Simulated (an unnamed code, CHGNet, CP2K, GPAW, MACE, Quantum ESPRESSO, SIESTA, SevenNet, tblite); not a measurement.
## GPAW runs on MgAl2C2 (P-3m1) (90 atoms)

Wanted: GPAW inputs and outputs for MgAl2C2 (P-3m1) (90 atoms), checked against a plane-wave reference.

Calculated with GPAW 26.7.0; the method is named at each step.

**1. The structure**

The cell holds 90 atoms: 18 Mg, 36 Al and 36 C. Cell: a = 10.131 Å, b = 10.131 Å, c = 11.634 Å, α = 90.0°, β = 90.0°, γ = 120.0°. It derives from MgAl2C2 (P-3m1), repeated 3×3×2. MgAl2C2, space group P-3m1, structure from the Crystallography Open Database, 3 x 3 x 2 conventional cells; every coordinate displaced by a Gaussian of 0.01 Å. Then every atom was moved at random, 0.05 Å r.m.s. a Cartesian component.

The yardstick, on the same geometry:

- method: Kohn-Sham DFT, PBE, SSSP efficiency 1.3.0 pseudopotentials, plane waves (Quantum ESPRESSO 7.5); sssp-pbe-1.3.0-efficiency, cutoffs 45/360 Ry, Γ point
- r.m.s. force component: 1.396 eV/Å
- longest force: 4.979 eV/Å
- pressure: 3.656 GPa
- gap (highest filled to lowest empty level): 1.814 eV
- time: 3.9 min on 2 MPI ranks of Arm Neoverse V2, shared host
- CPU time: 7.8 min

**2. PBE, LCAO dzp, h 0.2 Å**

Method: Kohn-Sham DFT, PBE, PAW, atomic orbitals (dzp).

Input file run.py:

```python
import numpy as np
from ase.io import read
from gpaw import GPAW, FermiDirac

atoms = read("structure.xyz")
atoms.calc = GPAW(
    mode="lcao",
    basis="dzp",
    h=0.2,
    xc="PBE",
    kpts={"size": (1, 1, 1), "gamma": True},
    occupations=FermiDirac(0.05),
    maxiter=200,
    symmetry={"point_group": False},
    txt="gpaw.txt",
)
energy = atoms.get_potential_energy(force_consistent=True)
forces = atoms.get_forces()
print(f"energy {energy:.6f} eV")
print("forces (eV/A)")
for i, (a, f) in enumerate(zip(atoms, forces)):
    print(f"{i:4d} {a.symbol:2s} {f[0]:10.5f} {f[1]:10.5f} {f[2]:10.5f}")
print(f"Fermi level {atoms.calc.get_fermi_level():.4f} eV")
for k in range(len(atoms.calc.get_ibz_k_points())):
    for s in range(atoms.calc.get_number_of_spins()):
        e = atoms.calc.get_eigenvalues(kpt=k, spin=s)
        n = np.searchsorted(e, atoms.calc.get_fermi_level())
        print(f"k {k} spin {s} levels about the Fermi level:", np.round(e[max(n - 6, 0):n], 4).tolist(), "|", np.round(e[n:n + 6], 4).tolist())
```

Input file structure.xyz:

```xyz
90
Lattice="10.13100 0.00000 0.00000 -5.06550 8.77370 0.00000 0.00000 0.00000 11.63400" Properties=species:S:1:pos:R:3 pbc="T T T"
Mg -5.02766 8.73115 0.01384
Al 0.05896 1.92513 2.14799
Al 1.75352 1.01994 3.69368
C -0.00957 1.89766 4.36054
C 1.61144 1.02266 1.47833
Mg 10.06540 0.05273 5.76779
Al -0.05886 1.97584 7.98372
Al 1.65844 1.00459 9.41796
C 0.00426 1.93267 10.19697
C 1.72723 0.86842 7.37526
Mg 8.44819 2.91313 11.59526
Al -1.65662 4.84256 2.06294
Al -0.01459 3.84499 3.62062
C -1.60637 4.83168 4.32494
C -0.02811 3.85385 1.54907
Mg -1.62066 2.93200 5.86621
Al -1.60546 4.88116 7.99500
Al 0.03070 3.75795 9.42447
C -1.69289 4.95275 9.97569
C -0.02011 3.88052 7.33652
Mg -3.36228 5.91751 0.06608
Al -3.43578 7.89466 2.25141
Al -1.68630 6.81857 3.57920
C -3.34247 7.81640 4.33297
C -1.68858 6.94131 1.51998
Mg -3.32059 5.82547 5.74941
Al -3.33923 7.76692 8.04107
Al -1.76821 6.83866 9.42645
C -3.39601 7.80315 10.21267
C -1.61336 6.78295 7.44529
Mg 3.36273 0.00851 11.61399
Al 3.33062 1.88907 2.16532
Al 5.13753 0.92299 3.64109
C 3.35898 1.96171 4.30563
C 5.05973 0.96441 1.62504
Mg 3.30058 0.10020 5.85981
Al 3.35665 1.90907 7.97325
Al 5.12725 0.98046 9.40167
C 3.27864 1.97242 10.05783
C 5.05284 1.00529 7.38270
Mg 1.66326 2.88260 11.61329
Al 1.62648 4.90090 2.08260
Al 3.33705 3.86955 3.65436
C 1.68620 4.91468 4.30458
C 3.40711 3.93527 1.60247
Mg 1.66802 2.94191 5.79920
Al 1.71903 4.92380 7.95068
Al 3.31547 3.89851 9.46310
C 1.73443 4.79606 10.16951
C 3.36461 3.92816 7.36013
Mg -0.03090 5.85750 11.52441
Al 0.06271 7.76630 2.11436
Al 1.78108 6.78549 3.57350
C 0.07730 7.85632 4.33227
C 1.65444 6.80427 1.50032
Mg 0.06854 5.81670 5.72625
[... 30 atom lines left out ...]
Al 3.37621 7.82711 8.03607
Al 5.05233 6.85437 9.47252
C 3.44667 7.85457 10.00466
C 5.10192 6.85533 7.34745
```

The run is started by

```
$ OMP_NUM_THREADS=1 python run.py > output.txt
```

The program printed:

```text
energy -461.288576 eV
forces (eV/A)
   0 Mg   -0.24422    0.20461   -0.26002
   1 Al   -1.79470   -0.42423   -1.97268
   2 Al   -1.30391   -0.24521    3.19653
   3 C     0.10635    0.47206   -1.83826
   4 C     1.38161   -0.66261    1.22829
   5 Mg    0.36632   -0.51056    0.49932
   6 Al    1.96195   -0.91300   -4.41651
   7 Al    0.02333   -0.77222    3.29237
   8 C    -0.25991   -0.00570   -1.78811
   9 C    -0.66940    1.39976    0.77609
  10 Mg   -0.17943   -0.17387    0.03820
  11 Al   -0.32869    0.84922   -1.07780
  12 Al    0.33556    0.46343    3.08907
  13 C    -0.81508    0.53891   -1.46352
  14 C     0.27725    0.03570    0.31419
  15 Mg   -0.41016   -0.01771   -0.45207
  16 Al   -0.84247    0.22470   -2.71217
  17 Al    0.25083    2.91324    3.46199
  18 C     0.27781   -1.73889    0.52539
  19 C     0.88441   -0.33430    0.95873
  20 Mg   -0.01627   -0.09701   -0.61887
  21 Al    1.31944   -0.38557   -3.73307
  22 Al    0.80246    0.17542    3.24220
  23 C    -0.22928    0.06426   -1.72655
[...]
82 Al    0.02157   -1.91449    4.71153
  83 C     0.20265    0.10475   -1.86034
  84 C    -0.56806    1.33608    0.62925
  85 Mg    0.83194   -0.20321   -0.38720
  86 Al    0.74160   -0.58194   -4.38629
  87 Al    0.63129   -0.56735    2.35962
  88 C    -1.39892   -0.15728   -0.01165
  89 C    -0.51200   -0.24606    1.40243
Fermi level 8.1581 eV
k 0 spin 0 levels about the Fermi level: [6.7464, 6.7703, 7.0956, 7.1089, 7.2512, 7.2519] | [9.0446, 9.0895, 9.4075, 9.503, 9.5721, 9.6006]
```

gpaw.txt:

```text
Input parameters:
  mode=LCAO(),
  basis={'default': 'dzp'},
  h=0.2,
  kpts=MonkhorstPack(size=(1, 1, 1), gamma=True),
  maxiter=200,
  occupations=Occupations(name='fermi-dirac', width=0.05, fixmagmom=False),
  symmetry=Symmetry(point_group=False),
  xc=XC(name='PBE')
Unit cell  # Å
| periodic |         x |        y |         z |   lengths |     angles |
|----------|-----------|----------|-----------|-----------|------------|
|      yes | 10.131000 | 0.000000 |  0.000000 | 10.131000 |  90.000000 |
|      yes | -5.065500 | 8.773700 |  0.000000 | 10.130997 |  90.000000 |
|      yes |  0.000000 | 0.000000 | 11.634000 | 11.634000 | 120.000010 |
Number of symmetries: 1
Symmetry operations  # r_c * U_cc + t_c -> r_c
|   | kind |            matrix            |
|---|------|------------------------------|
| 0 |  E   |  1, 0, 0,  0, 1, 0,  0, 0, 1 |
BZ-sampling:
  Number of BZ points: 1
  Number of IBZ points: 1
  Monkhorst-Pack size: [1, 1, 1]
  Monkhorst-Pack shift: [0, 0, 0]
[... lines left out ...]
eigensolver:
density mixing:
  MSR1-Mixer
occupation numbers:
  Fermi-Dirac:
    width: 0.0500  # eV
FastPoissonSolver using
    Stencil: 8*3+1=25 point O(h^6) finite-difference Laplacian
xc functional:
  name: PBE with 2 nearest neighbor stencil
interpolation: tri-quintic # 5. degree polynomial
convergence criteria:
- Maximum [total energy] change in last 3 cyles: 0.0005 eV / valence electron
- Maximum integral of absolute [dens]ity change: 0.0001 electrons / valence electron
- Maximum integral of absolute [eigenst]ate change: 4e-08 eV^2 / valence electron
maximum number of iterations: 200
SCF iterations
|iter     |      energy | eigst |  dens |
|---------|-------------|-------|-------|
|iter:   1| -504.663959 |      c|       |
|iter:   2| -493.605076 |      c| -0.76 |
|iter:   3| -461.061363 |      c| -0.81 |
|iter:   4| -462.040582 |      c| -1.44 |
|iter:   5| -461.880846 |      c| -1.70 |
|iter:   6| -461.304294 |      c| -1.80 |
|iter:   7| -461.288870 |      c| -2.65 |
|iter:   8| -461.288838c|      c| -3.38 |
|iter:   9| -461.288580c|      c| -3.61 |
|iter:  10| -461.288575c|      c| -4.06c|
Converged in 10 steps
Energy contributions relative to reference atoms: (reference = -372811.457689)
Energy contributions:
  Kinetic:         671.024759
  Coulomb:        -470.373772
  Zero:              5.326574
  External:          0.000000
  Xc:             -667.266137
  Entropy:          -0.000000
  Spinorbit:         0.000000
  ----------------------------
  Free energy:    -461.288576
  Extrapolated:   -461.288575
dipole moment: (-25.008832, 0.468799, 14.321127)  # |e|*Ang
Fermi level: 8.158
Eigenvalues  # (at kpt = [0.000, 0.000, 0.000])
| band index |      eig [eV] | occ [0-2] |
|------------|---------------|-----------|
|          0 |       -68.373 |     2.000 |
|        ... |               |           |
|        208 |         6.679 |     2.000 |
|        209 |         6.718 |     2.000 |
[...]
|        223 |         9.672 |     0.000 |
|        ... |               |           |
|        263 |        12.466 |     0.000 |
Gap: 1.793 eV
Transition (v -> c):
  (s=0, k=0, n=215, [0.00, 0.00, 0.00]) -> (s=0, k=0, n=216, [0.00, 0.00, 0.00])
No difference between direct/indirect transitions
```

Banners, paths, timers and routine set-up lines are dropped from the logs unmarked, and long logs keep their key lines alone; longer cuts are marked.

Numbers from this run, and their distance from the reference:

```yaml
r_m_s_force_component: 1.405 eV/Å
r_m_s_difference_of_force_components: 82.7 meV/Å
longest_difference_of_force_vectors: 250.9 meV/Å
force_difference_over_r_m_s_force: 5.926 %
slope_of_forces_against_the_reference_s: 1.005
correlation_of_force_components: 0.9983
spacing_of_highest_filled_and_lowest_empty_level: 1.793 eV
gap_difference: -0.0217 eV
```

Length of the force difference by element (eV/Å):

| element | atoms | mean | most |
| --- | --- | --- | --- |
| Al | 36 | 0.075 | 0.16 |
| C | 36 | 0.21 | 0.25 |
| Mg | 18 | 0.058 | 0.10 |

Levels nearest the highest filled one (eV from it): -0.51, -0.48, -0.16, -0.14, 0.00, 0.00, 1.79, 1.84, 2.16, 2.25, 2.32, 2.35.

A closer look about Al73, picked at random: 9 atoms, nearest first, numbered in the order of the input, with positions taken from that point.

| atom | x | y | z | distance (Å) | bonds | Fx | Fy | Fz (eV/Å) |
| --- | --- | --- | --- | --- | --- | --- | --- | --- |
| Al73 | 0.00 | 0.00 | 0.00 | 0.00 | 4 | 0.28 | -0.32 | 2.31 |
| C74 | -1.66 | 0.86 | 0.66 | 1.98 | 7 | -0.43 | 1.39 | -1.61 |
| C14 | 1.76 | 0.90 | 0.63 | 2.08 | 7 | -0.82 | 0.54 | -1.46 |
| C64 | -0.10 | -2.01 | 0.58 | 2.10 | 7 | 1.71 | 0.77 | -0.98 |
| C75 | 0.00 | 0.07 | -2.12 | 2.12 | 7 | 0.24 | -1.35 | 0.22 |
| Al62 | -0.06 | -1.94 | -1.50 | 2.45 | 4 | 0.69 | 0.10 | -2.91 |
| Al72 | -1.65 | 1.00 | -1.55 | 2.47 | 4 | -0.99 | -1.22 | -0.87 |
| Al12 | 1.71 | 0.91 | -1.63 | 2.53 | 4 | -0.33 | 0.85 | -1.08 |
| Mg26 | 0.04 | 1.90 | 2.06 | 2.80 | 6 | -0.46 | 0.15 | 0.64 |

Atoms are counted from 1 here, from 0 in the log.

Forces lie 5.9 % from the reference's.

The difference per atom is largest on C (0.21 eV/Å on average, against 0.075 on Al).

**3. PBE, LCAO sz(dzp), h 0.2 Å**

Method: Kohn-Sham DFT, PBE, PAW, atomic orbitals (sz(dzp)).

Edit run.py of step 2 so:

```diff
@@ -7,3 +7,3 @@
     mode="lcao",
-    basis="dzp",
+    basis="sz(dzp)",
     h=0.2,
```

structure.xyz is that of step 2.

The program printed:

```text
energy -406.575161 eV
forces (eV/A)
   0 Mg   -0.24984    0.24723   -0.32291
   1 Al   -2.09550   -0.45896   -2.90682
   2 Al   -1.43436   -0.39713    4.10763
   3 C     0.11882    0.43939   -1.30321
   4 C     1.38685   -0.70553    0.69901
   5 Mg    0.37659   -0.56218    0.64359
   6 Al    2.32787   -1.10809   -5.44901
   7 Al   -0.19433   -0.83861    4.50020
   8 C    -0.14743   -0.08370   -1.12091
   9 C    -0.70104    1.39937    0.14390
  10 Mg   -0.24153   -0.26988    0.01769
  11 Al   -0.39624    1.01883   -1.99991
  12 Al    0.43848    0.46755    4.12540
  13 C    -0.88135    0.54668   -1.05003
  14 C     0.32659    0.03946   -0.19919
  15 Mg   -0.48743   -0.06276   -0.49002
  16 Al   -0.79864    0.22002   -4.09939
  17 Al    0.40157    3.28502    4.56840
  18 C     0.25654   -1.84812    1.02274
  19 C     0.94559   -0.19191    0.32630
  20 Mg   -0.08363   -0.09454   -0.72071
  21 Al    1.40524   -0.35889   -4.99185
  22 Al    0.88487    0.09488    4.38129
  23 C    -0.15379    0.03470   -1.02701
[...]
82 Al    0.03518   -2.10518    5.99298
  83 C     0.17878    0.18773   -1.27485
  84 C    -0.53674    1.33164   -0.07448
  85 Mg    0.98200   -0.15969   -0.47514
  86 Al    0.64096   -0.60370   -5.79870
  87 Al    0.70342   -0.64513    3.58475
  88 C    -1.40509   -0.10774    0.68403
  89 C    -0.56677   -0.29613    0.87587
Fermi level 9.2123 eV
k 0 spin 0 levels about the Fermi level: [7.3616, 7.6065, 8.0709, 8.0888, 8.2314, 8.2475] | [10.1678, 10.2053, 10.8519, 11.0458, 11.1978, 11.219]
```

gpaw.txt:

```text
Input parameters:
  mode=LCAO(),
  basis={'default': 'sz(dzp)'},
  h=0.2,
  kpts=MonkhorstPack(size=(1, 1, 1), gamma=True),
  maxiter=200,
  occupations=Occupations(name='fermi-dirac', width=0.05, fixmagmom=False),
  symmetry=Symmetry(point_group=False),
  xc=XC(name='PBE')
Unit cell  # Å
| periodic |         x |        y |         z |   lengths |     angles |
[... lines left out ...]
  Fermi-Dirac:
[... lines left out ...]
convergence criteria:
- Maximum [total energy] change in last 3 cyles: 0.0005 eV / valence electron
[... lines left out ...]
Converged in 10 steps
[... lines left out ...]
  Free energy:    -406.575161
  Extrapolated:   -406.575161
dipole moment: (-25.546143, 0.526824, 14.238629)  # |e|*Ang
Fermi level: 9.212
Eigenvalues  # (at kpt = [0.000, 0.000, 0.000])
| band index |      eig [eV] | occ [0-2] |
|------------|---------------|-----------|
|          0 |       -68.529 |     2.000 |
|        ... |               |           |
|        208 |         7.290 |     2.000 |
|        209 |         7.330 |     2.000 |
[...]
|        223 |        11.349 |     0.000 |
|        ... |               |           |
|        263 |        14.044 |     0.000 |
Gap: 1.920 eV
Transition (v -> c):
  (s=0, k=0, n=215, [0.00, 0.00, 0.00]) -> (s=0, k=0, n=216, [0.00, 0.00, 0.00])
No difference between direct/indirect transitions
```

Against the reference:

| Item | Value |
| --- | --- |
| r.m.s. force component | 1.771 eV/Å |
| r.m.s. difference of force components | 548.7 meV/Å |
| longest difference of force vectors | 1748 meV/Å |
| force difference over r.m.s. force | 39.31 % |
| slope of forces against the reference's | 1.228 |
| correlation of force components | 0.9676 |
| gap (highest filled to lowest empty level) | 1.92 eV |
| gap difference | 0.1059 eV |

This is a coarse setting, run to see what it loses.

Against the first run (5.9 %), the force difference from the reference is 39 %, with 432 basis functions against 1278: the smaller basis costs accuracy.

**4. LDA, LCAO dzp, h 0.2 Å**

Method: Kohn-Sham DFT, LDA, PAW, atomic orbitals (dzp).

Edit run.py of step 3 so:

```diff
@@ -7,5 +7,5 @@
     mode="lcao",
-    basis="sz(dzp)",
+    basis="dzp",
     h=0.2,
-    xc="PBE",
+    xc="LDA",
     kpts={"size": (1, 1, 1), "gamma": True},
```

structure.xyz is that of step 3.

The program printed:

```text
energy -518.030895 eV
forces (eV/A)
   0 Mg   -0.21465    0.20861   -0.25507
   1 Al   -1.70479   -0.41025   -1.97900
   2 Al   -1.24685   -0.23637    3.16541
   3 C     0.12130    0.46430   -2.01040
   4 C     1.32369   -0.62069    1.45636
   5 Mg    0.33661   -0.47830    0.47057
[...]
87 Al    0.59164   -0.53821    2.31231
  88 C    -1.34402   -0.16532   -0.32023
  89 C    -0.50775   -0.22866    1.64552
Fermi level 7.8927 eV
k 0 spin 0 levels about the Fermi level: [6.5048, 6.5291, 6.8652, 6.8791, 7.0232, 7.024] | [8.7426, 8.7849, 9.1481, 9.2429, 9.3181, 9.3414]
```

gpaw.txt:

```text
Input parameters:
  mode=LCAO(),
  basis={'default': 'dzp'},
  h=0.2,
  kpts=MonkhorstPack(size=(1, 1, 1), gamma=True),
  maxiter=200,
  occupations=Occupations(name='fermi-dirac', width=0.05, fixmagmom=False),
[... lines left out ...]
  Fermi-Dirac:
[... lines left out ...]
convergence criteria:
- Maximum [total energy] change in last 3 cyles: 0.0005 eV / valence electron
[... lines left out ...]
Converged in 11 steps
[... lines left out ...]
  Free energy:    -518.030895
[... lines left out ...]
Fermi level: 7.893
[... lines left out ...]
|        ... |               |           |
|        263 |        12.184 |     0.000 |
Gap: 1.719 eV
Transition (v -> c):
  (s=0, k=0, n=215, [0.00, 0.00, 0.00]) -> (s=0, k=0, n=216, [0.00, 0.00, 0.00])
No difference between direct/indirect transitions
```

Compared with the plane-wave run:

```
r.m.s. force component                           : 1.393 eV/Å
r.m.s. difference of force components            : 20.63 meV/Å
longest difference of force vectors              : 84.1 meV/Å
force difference over r.m.s. force               : 1.478 %
slope of forces against the reference's          : 0.9981
correlation of force components                  : 0.9999
gap (highest filled to lowest empty level) : 1.719 eV
gap difference                                   : -0.0958 eV
```

Against the first run (5.9 %), the force difference from the reference is 1.5 %; another functional landing nearer a PBE reference means that errors partly cancel.

[end of part 1 of 2]

[Also dropped from logs without a mark: logging warnings of Python, and SIESTA's first energy breakdown and zero terms.]

[Logs are printed without paths, hosts, clocks, repeated set-up lines and the standing remarks that a program may print on its own settings, such as how far it seeks lower states.]

[Hosts, paths, dates, database ids (printed as entryN), source tags and the programs' standing remarks are cut or masked in the printed files.]
